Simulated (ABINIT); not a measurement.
# Rb (Im-3m): phonons and their coupling to the electrons, part 3 of 5

How strong is the electron-phonon coupling in Rb (Im-3m)?

ABINIT 10.8.3; DFT PBE, scalar-relativistic, plane waves, PseudoDojo norm-conserving pseudopotentials.

So far. Step 3 (Relaxation): The volume changes by +3.9 % in this run and stands +3.9 % from the first cell. Step 4 (Ground state): The cell stands at -0.23 GPa: the relaxation ran with a smoothed and higher cutoff, and the difference is a stress of the finite basis. The relaxed cell has a = 5.677 Å (conventional setting).

The database entry behind the starting cell lists a temperature near 78 K, so it need not match the best structure at ambient conditions.

## (7) Dispersion

anaddb transforms the dynamical matrices to force constants and back along the path; points of the mesh come back as solved, but for the sum rule and, in polar crystals, the LO-TO term at Γ; the rest is interpolation.

anaddb.abi reads:

```
ddb_filepath "all_DDB"
output_file "anaddb.abo"
outdata_prefix "anaddb"
ifcflag 1
ngqpt 4 4 4
nqshft 1
q1shft 0.0 0.0 0.0
asr 1
chneut 0
dipdip 0
dipquad 0
quadquad 0
enunit 0
eivec 0
nph1l 62
qph1l 
    0.0 0.0 0.0 1.0
    0.05 -0.05 0.05 1.0
    0.1 -0.1 0.1 1.0
    0.15 -0.15 0.15 1.0
    0.2 -0.2 0.2 1.0
    0.25 -0.25 0.25 1.0
    0.3 -0.3 0.3 1.0
    0.35 -0.35 0.35 1.0
    0.4 -0.4 0.4 1.0
    0.45 -0.45 0.45 1.0
    0.5 -0.5 0.5 1.0
    0.45 -0.45 0.5 1.0
    0.4 -0.4 0.5 1.0
    0.35 -0.35 0.5 1.0
    0.3 -0.3 0.5 1.0
    0.25 -0.25 0.5 1.0
    0.2 -0.2 0.5 1.0
    0.15 -0.15 0.5 1.0
    0.1 -0.1 0.5 1.0
    0.05 -0.05 0.5 1.0
    0.0 0.0 0.5 1.0
    0.0 0.0 0.45 1.0
    0.0 0.0 0.4 1.0
    0.0 0.0 0.35 1.0
    0.0 0.0 0.3 1.0
    0.0 0.0 0.25 1.0
    0.0 0.0 0.2 1.0
    0.0 0.0 0.15 1.0
    0.0 0.0 0.1 1.0
    0.0 0.0 0.05 1.0
    0.0 0.0 0.0 1.0
    0.025 0.025 0.025 1.0
    0.05 0.05 0.05 1.0
    0.075 0.075 0.075 1.0
    0.1 0.1 0.1 1.0
    0.125 0.125 0.125 1.0
    0.15 0.15 0.15 1.0
    0.175 0.175 0.175 1.0
    0.2 0.2 0.2 1.0
    0.225 0.225 0.225 1.0
    0.25 0.25 0.25 1.0
    0.275 0.175 0.275 1.0
    0.3 0.1 0.3 1.0
    0.325 0.025 0.325 1.0
    0.35 -0.05 0.35 1.0
    0.375 -0.125 0.375 1.0
    0.4 -0.2 0.4 1.0
    0.425 -0.275 0.425 1.0
    0.45 -0.35 0.45 1.0
    0.475 -0.425 0.475 1.0
    0.5 -0.5 0.5 1.0
    0.25 0.25 0.25 1.0
    0.225 0.225 0.275 1.0
    0.2 0.2 0.3 1.0
    0.175 0.175 0.325 1.0
    0.15 0.15 0.35 1.0
    0.125 0.125 0.375 1.0
    0.1 0.1 0.4 1.0
    0.075 0.075 0.425 1.0
    0.05 0.05 0.45 1.0
    0.025 0.025 0.475 1.0
    0.0 0.0 0.5 1.0
```

mrgddb.in reads:

```
all_DDB
merged
8
dfpt_gammao_DDB
dfpt_qo_DS1_DDB
dfpt_qo_DS2_DDB
dfpt_qo_DS3_DDB
dfpt_qo_DS4_DDB
dfpt_qo_DS5_DDB
dfpt_qo_DS6_DDB
dfpt_qo_DS7_DDB
```

Run with:

```bash
$ mrgddb < mrgddb.in > mrgddb.log
$ OMP_NUM_THREADS=1 anaddb anaddb.abi > anaddb.log
```

Numbers of over 12 decimals in the logs are rounded to 6 here.

anaddb.abo, the main output file:

```text
[banners, grids, parts of the stress and lines that vanish by symmetry left out]
-outvars_anaddb: echo values of input variables ----------------------

 Flags :
[...]
Phonon wavevector (reduced coordinates) :  0.00000  0.00000  0.00000
 Phonon energies in Hartree :
[...]
Phonon frequencies in cm-1    :
-  0.000000E+00  0.000000E+00  0.000000E+00
[...]
Phonon wavevector (reduced coordinates) :  0.05000 -0.05000  0.05000
 Phonon energies in Hartree :
[...]
Phonon frequencies in cm-1    :
-  6.461694E+00  6.461694E+00  8.117773E+00
[...]
Phonon wavevector (reduced coordinates) :  0.10000 -0.10000  0.10000
 Phonon energies in Hartree :
[...]
Phonon frequencies in cm-1    :
-  1.287421E+01  1.287421E+01  1.579568E+01
[...]
Phonon wavevector (reduced coordinates) :  0.15000 -0.15000  0.15000
 Phonon energies in Hartree :
[...]
Phonon frequencies in cm-1    :
-  1.912388E+01  1.912388E+01  2.266392E+01
  Phonon wavevector (reduced coordinates) :  0.20000 -0.20000  0.20000
 Phonon energies in Hartree :
[...]
Phonon frequencies in cm-1    :
-  2.502812E+01  2.502812E+01  2.849264E+01
  Phonon wavevector (reduced coordinates) :  0.25000 -0.25000  0.25000
 Phonon energies in Hartree :
[...]
Phonon frequencies in cm-1    :
-  3.038693E+01  3.038693E+01  3.323597E+01
  Phonon wavevector (reduced coordinates) :  0.30000 -0.30000  0.30000
 Phonon energies in Hartree :
[...]
Phonon frequencies in cm-1    :
-  3.503465E+01  3.503465E+01  3.700674E+01
  Phonon wavevector (reduced coordinates) :  0.35000 -0.35000  0.35000
 Phonon energies in Hartree :
[...]
Phonon frequencies in cm-1    :
-  3.884654E+01  3.884654E+01  3.996644E+01
  Phonon wavevector (reduced coordinates) :  0.40000 -0.40000  0.40000
 Phonon energies in Hartree :
[...]
Phonon frequencies in cm-1    :
-  4.170869E+01  4.170869E+01  4.219030E+01
  Phonon wavevector (reduced coordinates) :  0.45000 -0.45000  0.45000
 Phonon energies in Hartree :
[...]
Phonon frequencies in cm-1    :
-  4.349882E+01  4.349882E+01  4.361429E+01
  Phonon wavevector (reduced coordinates) :  0.50000 -0.50000  0.50000
 Phonon energies in Hartree :
[...]
Phonon frequencies in cm-1    :
-  4.411008E+01  4.411008E+01  4.411008E+01
  Phonon wavevector (reduced coordinates) :  0.45000 -0.45000  0.50000
 Phonon energies in Hartree :
[...]
Phonon frequencies in cm-1    :
-  4.349968E+01  4.380464E+01  4.416529E+01
  Phonon wavevector (reduced coordinates) :  0.40000 -0.40000  0.50000
 Phonon energies in Hartree :
[...]
Phonon frequencies in cm-1    :
-  4.170552E+01  4.291378E+01  4.433297E+01
  Phonon wavevector (reduced coordinates) :  0.35000 -0.35000  0.50000
 Phonon energies in Hartree :
[...]
Phonon frequencies in cm-1    :
-  3.883390E+01  4.150929E+01  4.461535E+01
[...]
Phonon wavevector (reduced coordinates) :  0.17500  0.17500  0.32500
 Phonon energies in Hartree :
[...]
Phonon frequencies in cm-1    :
-  2.701678E+01  3.429415E+01  4.143906E+01
  Phonon wavevector (reduced coordinates) :  0.15000  0.15000  0.35000
 Phonon energies in Hartree :
[...]
Phonon frequencies in cm-1    :
-  2.396042E+01  3.362182E+01  4.300974E+01
  Phonon wavevector (reduced coordinates) :  0.12500  0.12500  0.37500
 Phonon energies in Hartree :
[...]
Phonon frequencies in cm-1    :
-  2.081884E+01  3.283156E+01  4.432587E+01
  Phonon wavevector (reduced coordinates) :  0.10000  0.10000  0.40000
 Phonon energies in Hartree :
[...]
Phonon frequencies in cm-1    :
-  1.766619E+01  3.199060E+01  4.539072E+01
  Phonon wavevector (reduced coordinates) :  0.07500  0.07500  0.42500
 Phonon energies in Hartree :
[...]
Phonon frequencies in cm-1    :
-  1.462032E+01  3.118506E+01  4.620970E+01
  Phonon wavevector (reduced coordinates) :  0.05000  0.05000  0.45000
 Phonon energies in Hartree :
[...]
Phonon frequencies in cm-1    :
-  1.188882E+01  3.051171E+01  4.678892E+01
  Phonon wavevector (reduced coordinates) :  0.02500  0.02500  0.47500
 Phonon energies in Hartree :
[...]
Phonon frequencies in cm-1    :
-  9.849946E+00  3.006248E+01  4.713389E+01
  Phonon wavevector (reduced coordinates) :  0.00000  0.00000  0.50000
 Phonon energies in Hartree :
[...]
Phonon frequencies in cm-1    :
-  9.060908E+00  2.990448E+01  4.724843E+01
-
```

Elapsed: 0.74 s, on 1 thread of Intel Xeon Platinum 8488C (Sapphire Rapids), shared host.

Read from the output:

```yaml
lowest_frequency_on_the_path: 0 cm⁻¹
```

Anaddb. The phonon branches at the labelled points (cm⁻¹):

```
    point  branch 1  branch 2  branch 3
        Γ         0         0         0
  halfway        30        30        33
        H        44        44        44
  halfway        30        38        46
        N         9        30        47
  halfway         7        21        33
        Γ         0         0         0
  halfway        19        19        38
        P        35        35        35
  halfway        24        42        42
        H        44        44        44
jump to P        35        35        35
  halfway        21        33        44
        N         9        30        47
```

The phonon branches as a text plot (rows in cm⁻¹):

```
     46 |                ******                               ***
     44 |          ******      *                       ****
     42 |         *   **        *           ***     ***  *  **
     40 |        *      *                      *   *    *
     38 |        *     * *                 *     **        *
     36 |       *
     34 |       *       * *                     *      *   ***
     32 |     **           *     *        *    *           *  *
     30 |     **         *  **                *  *             **
     29 |    *                **                      *
     27 |                 *     * *      *   *              *
     25 |    *                                    *          *
     23 |   *                               *        *
     21 |                        * *               **
     19 |   *                           *  *
     17 |  *                      *                           *
     15 |                  *        *     *
     13 |  *                       *                           *
     11 |                   *            *
      9 | *                  ****   *  *                        *
      7 | *                      *   *  *
      5 |                         ** *
      3 |                           *  *
      1 |*                           **
         Γ           H       N        Γ         P        H|P    N
```

All branches are real along the path.

## (8) Sums over the zone

Sums over the zone need many more wavevectors than were solved, so the interpolation is sampled on a dense mesh.

anaddb.abi reads:

```
ddb_filepath "all_DDB"
output_file "anaddb.abo"
outdata_prefix "anaddb"
ifcflag 1
ngqpt 4 4 4
nqshft 1
q1shft 0.0 0.0 0.0
asr 1
chneut 0
dipdip 0
dipquad 0
quadquad 0
prtdos 2
ng2qpt 11 11 11
dosdeltae 4.5563e-06
ntemper 11
temperinc 100.0
tempermin 0.0
```

Run with:

```bash
$ OMP_NUM_THREADS=1 anaddb anaddb.abi > anaddb.log
```

anaddb.abo, the main output file:

```text
[banners, grids, parts of the stress and lines that vanish by symmetry left out]
-outvars_anaddb: echo values of input variables ----------------------

 Flags :
     ifcflag         1
 Miscellaneous information :
         asr         1
      chneut         0
 Interatomic Force Constants Inputs :
      dipdip         0
     dipquad         0
    quadquad         0
      ifcana         0
      ifcout         0
 Description of grid 1 :
        brav         1
       ngqpt         4         4         4
      nqshft         1
      q1shft
                     0.00000000E+00  0.00000000E+00  0.00000000E+00
 Phonon DOS information :
   dosdeltae  4.55630000E-06
    dossmear  4.55633525E-06
 Description of grid 2 (Fourier interp. or BZ sampling):
      ng2qpt        11        11        11
      ngrids         4
      q2shft         0.00000000E+00  0.00000000E+00  0.00000000E+00

================================================================================

 read the DDB information and perform some checks

  ==== Info on the Cryst% object ====
 Real(R)+Recip(G) space primitive vectors, cartesian coordinates (Bohr,Bohr^-1):
 R(1)= -5.3636535  5.3636535  5.3636535  G(1)=  0.0000000  0.0932200  0.0932200
 R(2)=  5.3636535 -5.3636535  5.3636535  G(2)=  0.0932200  0.0000000  0.0932200
 R(3)=  5.3636535  5.3636535 -5.3636535  G(3)=  0.0932200  0.0932200  0.0000000
 Unit cell volume ucvol=  6.1722306E+02 bohr^3
 Angles (23,13,12)=  1.09471221E+02  1.09471221E+02  1.09471221E+02 degrees
 Time-reversal symmetry is present
 Reduced atomic positions [iatom, xred, symbol]:
    1)    0.0000000  0.0000000  0.0000000  Rb

 DDB file with 8 blocks has been read.

================================================================================

 Calculation of the interatomic forces

       Homogeneous q point set in the B.Z.
 Grid q points  :       64
  1)   0.00000000E+00  0.00000000E+00  0.00000000E+00
  2)   2.50000000E-01  0.00000000E+00  0.00000000E+00
  3)   5.00000000E-01  0.00000000E+00  0.00000000E+00
  4)  -2.50000000E-01  0.00000000E+00  0.00000000E+00
  5)   0.00000000E+00  2.50000000E-01  0.00000000E+00
  6)   2.50000000E-01  2.50000000E-01  0.00000000E+00
  7)   5.00000000E-01  2.50000000E-01  0.00000000E+00
  8)  -2.50000000E-01  2.50000000E-01  0.00000000E+00
  9)   0.00000000E+00  5.00000000E-01  0.00000000E+00
 10)   2.50000000E-01  5.00000000E-01  0.00000000E+00
 11)   5.00000000E-01  5.00000000E-01  0.00000000E+00
 12)  -2.50000000E-01  5.00000000E-01  0.00000000E+00
 13)   0.00000000E+00 -2.50000000E-01  0.00000000E+00
 14)   2.50000000E-01 -2.50000000E-01  0.00000000E+00
[...]
58)   2.50000000E-01  5.00000000E-01 -2.50000000E-01
 59)   5.00000000E-01  5.00000000E-01 -2.50000000E-01
 60)  -2.50000000E-01  5.00000000E-01 -2.50000000E-01
 61)   0.00000000E+00 -2.50000000E-01 -2.50000000E-01
 62)   2.50000000E-01 -2.50000000E-01 -2.50000000E-01
 63)   5.00000000E-01 -2.50000000E-01 -2.50000000E-01
 64)  -2.50000000E-01 -2.50000000E-01 -2.50000000E-01

 The interatomic forces have been obtained

================================================================================

 Calculation of phonon density of states

 Average speed of sound partial sums:     0.4735346468E-03 (at units)
-                                   =           1.0359 [km/s]

 Debye frequency from partial sums:     0.2167810758E-03 (Ha)
-                                 =     0.1426350959E+01 (THz)
-Debye temperature from partial sums:     0.6845404960E+02 (K)

 Average speed of sound:     0.2839921330E-03 (at units)
-                      =           0.6213 [km/s]

 Debye frequency from DOS:     0.1300097481E-03 (Ha)
-                        =     0.8554230489E+00 (THz)
-Debye temperature from DOS:     0.4105383142E+02 (K)

-
```

Wall time 0.73 s (1 thread).

Numbers from this step:

```
share of modes beyond 3i cm⁻¹ on the dense interpolated mesh : 0
zero-point energy per atom                                   : 5.68 meV
heat capacity at 300 K                                       : 24.89 J/(mol atoms K)
vibrational entropy at 300 K                                 : 74.94 J/(mol atoms K)
```

The phonon density of states has structure finer than the step of the table below, so its rows give means over 5 cm⁻¹, whole bins alone (the curve runs from -30 to 77 cm⁻¹). Peaks (cm⁻¹: height): 44.0: 0.264.

Tetrahedra. Table of phonon density of states by wavenumber; means over each step:

wavenumber (cm⁻¹), phonon density of states (1/cm⁻¹/cell) and a bar:
```
       -5      0.000 
        0      0.000 
        5      0.004 #
       10      0.030 ########
       15      0.061 ################
       20      0.074 ###################
       25      0.062 ################
       30      0.085 ######################
       35      0.085 ######################
       40      0.087 ######################
       45      0.117 ##############################
       50      0.000
```

Harmonic thermodynamic functions per atom, summed over the density of states scaled to three modes an atom; melting is ignored. Thermodynamic functions:

```
T (K)  F_vib (meV/atom)  S (J/mol-atom/K)  C_V (J/mol-atom/K)
    0              5.68                 0                   0
   50             -2.27             31.11               23.24
  100            -23.16             47.74                24.5
  200            -82.51             64.86               24.83
  300            -155.3             74.94               24.89
  400            -236.9             82.11               24.91
  500              -325             87.67               24.93
  600            -418.2             92.21               24.93
  700            -515.9             96.06               24.93
  800            -617.2             99.39               24.94
  900            -721.7             102.3               24.94
 1000            -829.2               105               24.94
```

At 300 K the heat capacity has reached 100 % of the Dulong-Petit value.

## (9) Levels on a dense mesh

The coupling is a sum over pairs of states at the Fermi level and needs a much denser mesh than the density does.

nscf.abi reads:

```
# bands on a dense mesh
iscf -2
getden_filepath "gso_DEN"
tolwfr 1.0d-16
nbdbuf 2
prtwf 1

# basis, mesh and filling
ecut 20.0
ngkpt 24 24 24
nshiftk 1
shiftk 0.0 0.0 0.0
istwfk *1
occopt 7
tsmear 0.01
nband 10
nstep 100
diemac 1000000.0
prtebands 0
prtgsr 0

# cell and atoms
acell 9.290120454 9.290120454 9.290120454
rprim 
    -0.5773502692 0.5773502692 0.5773502692
    0.5773502692 -0.5773502692 0.5773502692
    0.5773502692 0.5773502692 -0.5773502692
ntypat 1
znucl 37
natom 1
typat 1
xred 
    0.0 0.0 0.0
pp_dirpath "./pseudo"
pseudos "Rb.upf"
```

Run with:

```bash
$ OMP_NUM_THREADS=1 mpirun -n 4 abinit nscf.abi > nscf.log
```

nscf.abo, the main output file:

```text
[banners, grids, parts of the stress and lines that vanish by symmetry left out]
- input  file    -> nscf.abi
- output file    -> nscf.abo
- root for input  files -> nscfi
[...]
Symmetries : space group Im -3 m (#229); Bravais cI (body-center cubic)
[...]
mpw =        2659          nfft =       64000          nkpt =         413
[...]
== DATASET  1 ==================================================================
[...]
cutoff_energies: {ecut:  20.0, pawecutdg:  -1.0, }
[...]
-outvars: echo values of variables after computation
            acell      9.2901204540E+00  9.2901204540E+00  9.2901204540E+00 Bohr
================================================================================
```

Wall time 55 s (4 MPI ranks).

(Continued in part 4 of 5.)

[Host names and launcher messages were left out of these logs when they were recorded.]

[Logs are printed without paths, hosts, clocks, repeated set-up lines and the standing remarks that a program may print on its own settings, such as how far it seeks lower states.]

[Hosts, paths, dates, database ids (printed as entryN), source tags and the programs' standing remarks are cut or masked in the printed files.]
